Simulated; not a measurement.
# Collinear magnetic orders of MnGaGe, part 2 of 2

Does MnGaGe prefer parallel or opposed moments?

Plane-wave spin-polarised DFT; first run at LDA; each input names its own settings.

So far, largest site moment (μB): step 2 (order 1, typed as ferro ++) 1.96; step 3 (run 2 (antiferro +−)) 2.30; step 4 (order 3, typed as antiferro q=(0,0,1/2) +−+−) 1.88.

## Step 5: Run 4 (antiferro q=(0,1/2,0) +−+−)

Level of this step: LDA; plane-wave spin-polarised DFT, collinear, default PAW files, self-consistent single point.

The density is converged from the given moments; the state reached depends on that start.

This order needs a doubled cell of 12 atoms.

This run holds the same structure in another cell (b 3.946 → 7.892 Å, c 11.822 → 5.911 Å).

The input, input.yaml:

```yaml
crystal:
  lattice:
    - [3.945957, 0.0, 0.0]
    - [0.0, 7.891914, 0.0]
    - [0.0, 0.0, 5.910882]
  atoms:
    - { symbol: Mn, position: [0.0, 0.0, 0.0], spin: 3.5 }
    - { symbol: Mn, position: [0.0, 0.5, 0.0], spin: -3.5 }
    - { symbol: Mn, position: [0.5, 0.25, 0.0], spin: 3.5 }
    - { symbol: Mn, position: [0.5, 0.75, 0.0], spin: -3.5 }
    - { symbol: Ga, position: [0.0, 0.25, 0.703773] }
    - { symbol: Ga, position: [0.0, 0.75, 0.703773] }
    - { symbol: Ga, position: [0.5, 0.0, 0.296227] }
    - { symbol: Ga, position: [0.5, 0.5, 0.296227] }
    - { symbol: Ge, position: [0.0, 0.25, 0.280947] }
    - { symbol: Ge, position: [0.0, 0.75, 0.280947] }
    - { symbol: Ge, position: [0.5, 0.0, 0.719053] }
    - { symbol: Ge, position: [0.5, 0.5, 0.719053] }
magnetization:
  spin_polarized: true
kpoints:
  mp_grid: { grid: [8, 4, 6] }
hamiltonian:
  xc: lda
scf:
  occupations: { method: fermi_dirac, width: 0.1 }
  lower_state_search: "off"
checkpoint:
  write: ground.run
  compress: false
  write_wavefunctions: false
  write_every: 100000
```

On the command line:

```bash
$ dft run input.yaml --threads 4 --pin off --max-ram 8192MiB --backend cpu --events-out ev --progress --plain --runs-dir out
```

Numbers of over 12 decimals in the logs are rounded to 6 here.

What it wrote:

```text
[...]
Crystal: 12 atoms, lattice volume = 184.072 Å³
Basis set: ecut = 420 eV, 3613 PW (Γ)
Bands: 110, of which v1, the nominal top of the filled ones, is band 84 counted from 1 (83 counted from 0)
Symmetry: 4 space group operations
[...]
k-points: 70 of 192
[...]
Starting moments: Σ|m| = 14 μB on 4 of 12 sites
[...]
Free energy (F): -47056.677078 eV
[...]
Internal energy: -47056.435779 eV  (E = F + TS)
E sigma→0 (E₀):  -47056.556429 eV
Entropy (-TS):   -0.241299 eV (-20.108 meV/atom)
Fermi energy:    13.107959 eV
[...]
[key lines of the parts left out:]
SCF converged after 14 iterations
Magnetization: 0.0000 μB (84.0000 up, 84.0000 down)
```

It took 32 s on 4 threads of Arm Neoverse V2, shared host; peak memory 1.8 GiB; 2.1 min of CPU time.

The run ends antiferromagnetic, with moments up to 2.11 μB, 16.1 meV an atom above the first run in free energy.

## Step 6: Start 5: antiferro q=(0,1/2,1/2) +−+−

The cell is doubled to 12 atoms to hold this order.

This run holds the same structure in another cell (c 5.911 → 7.107 Å, α 90.0 → 56.3°).

input.yaml, the sections that differ from step 5:

```yaml
crystal:
  lattice:
    - [3.945957, 0.0, 0.0]
    - [0.0, 7.891914, 0.0]
    - [0.0, 3.945957, 5.910882]
  atoms:
    - { symbol: Mn, position: [0.0, 0.0, 0.0], spin: 3.5 }
    - { symbol: Mn, position: [0.0, 0.5, 0.0], spin: -3.5 }
    - { symbol: Mn, position: [0.5, 0.25, 0.0], spin: 3.5 }
    - { symbol: Mn, position: [0.5, 0.75, 0.0], spin: -3.5 }
    - { symbol: Ga, position: [0.0, 0.8981135, 0.703773] }
    - { symbol: Ga, position: [0.0, 0.3981135, 0.703773] }
    - { symbol: Ga, position: [0.5, 0.8518865, 0.296227] }
    - { symbol: Ga, position: [0.5, 0.3518865, 0.296227] }
    - { symbol: Ge, position: [0.0, 0.1095265, 0.280947] }
    - { symbol: Ge, position: [0.0, 0.6095265, 0.280947] }
    - { symbol: Ge, position: [0.5, 0.6404735, 0.719053] }
    - { symbol: Ge, position: [0.5, 0.1404735, 0.719053] }
kpoints:
  mp_grid: { grid: [8, 5, 6] }
# magnetization, hamiltonian, scf, checkpoint: as in step 5
```

What it wrote:

```text
[...]
Crystal: 12 atoms, lattice volume = 184.072 Å³
Basis set: ecut = 420 eV, 3623 PW (Γ)
Bands: 110, of which v1, the nominal top of the filled ones, is band 84 counted from 1 (83 counted from 0)
Symmetry: 4 space group operations
[...]
k-points: 80 of 240
[...]
Starting moments: Σ|m| = 14 μB on 4 of 12 sites
[...]
Free energy (F): -47056.675545 eV
[...]
Internal energy: -47056.444381 eV  (E = F + TS)
E sigma→0 (E₀):  -47056.559963 eV
Entropy (-TS):   -0.231164 eV (-19.264 meV/atom)
Fermi energy:    13.103751 eV
[...]
[key lines of the parts left out:]
SCF converged after 14 iterations
Magnetization: 0.0000 μB (84.0000 up, 84.0000 down)
```

Run time: 32 s. Hardware: 4 threads; peak memory 2 GiB.

The run ends antiferromagnetic, with moments up to 2.09 μB, 16.2 meV an atom above the first run in free energy.

## Step 7: The states side by side

Lowest of the starts tried; no proof of the ground state. Ranking, by row:

```
                 typed order        final state  order kept  energy over the lowest (meV an atom)  energy (meV a magnetic atom)  largest moment (μB)  net moment (μB a cell)  atoms
                    ferro ++      ferromagnetic         yes                                     0                             0                1.963                   3.859      6
  antiferro q=(0,0,1/2) +-+-  antiferromagnetic         yes                                 4.679                         14.04                1.875                       0     12
  antiferro q=(0,1/2,0) +-+-  antiferromagnetic         yes                                 16.09                         48.28                2.106                       0     12
antiferro q=(0,1/2,1/2) +-+-  antiferromagnetic         yes                                 16.22                         48.66                2.088                       0     12
                antiferro +-  antiferromagnetic         yes                                 30.21                         90.64                2.304                       0      6
```

## Step 8: Against a Heisenberg model

Couplings from a run on the lowest state (constrained moments), the nearest shells, then any above a tenth of the largest J:

```
 pair  distance (Å)  mean J (meV)  range within the shell (meV)
Mn–Mn          2.79          1.50                             0
Mn–Mn          3.95          4.12                             0
Mn–Mn          5.58         -2.61                             0
Mn–Mn          5.91          1.05                             0
Mn–Mn          6.24         0.268                             0
Mn–Mn          6.54        -0.288                             0
Mn–Mn          7.11         0.989                             0
Mn–Mn          7.89        -0.366                             0
```

With E = −Σ J e·e over ordered pairs, summed pair by pair out to 11.67 Å, the orders cost (meV a magnetic atom):

| typed order | self-consistent | from the couplings |
| --- | --- | --- |
| ferro ++ | 0.0 | 0.0 |
| antiferro q=(0,0,1/2) +-+- | 14.0 | 15.2 |
| antiferro q=(0,1/2,0) +-+- | 48.3 | 13.9 |
| antiferro q=(0,1/2,1/2) +-+- | 48.7 | 14.7 |
| antiferro +- | 90.6 | 9.9 |

## Step 9: What came out

- lowest state found: ferromagnetic (typed ferro ++)
- largest site moment in that state: 1.96 μB
- net moment a cell in that state: 3.86 μB
- next state: antiferromagnetic, 14.0 meV a magnetic atom higher

In words: Of the runs that finished, the ferromagnetic state from the start «ferro ++» lies lowest, with moments up to 1.96 μB, 14 meV a magnetic atom below the next, an antiferromagnetic state. The couplings rank the orders otherwise than the self-consistent runs; why was not tested. These are free energies at a smearing of 0.1 eV; extrapolated to zero width the step to the next state is 16.2 meV a magnetic atom.

What this leaves open: The k meshes of the cells are not all equivalent, which blurs small differences. Only free energies at a smearing of 0.1 eV are compared; with states at the Fermi level the differences shift at zero width. Only 5 distinct end states were reached, which is no proof of the ground state: further patterns and wavevectors are not in the ranking. The cell is a computed entry of a database, at its computed volume; whether it is the phase that this substance takes at low temperature was not checked, so the results belong to this structure alone. The program's own search for lower states was off in the run that this rests on.

[Logs and program files are shortened in this print: banners, set-up blocks, solver, clock and traceback lines can be left out without a mark of their own.]

[Logs are printed without paths, hosts, clocks, repeated set-up lines and the standing remarks that a program may print on its own settings, such as how far it seeks lower states.]

[Hosts, paths, dates, database ids (printed as entryN), source tags and the programs' standing remarks are cut or masked in the printed files.]

[Where a cell is said to come from a database of computed structures, the database is the Materials Project.]
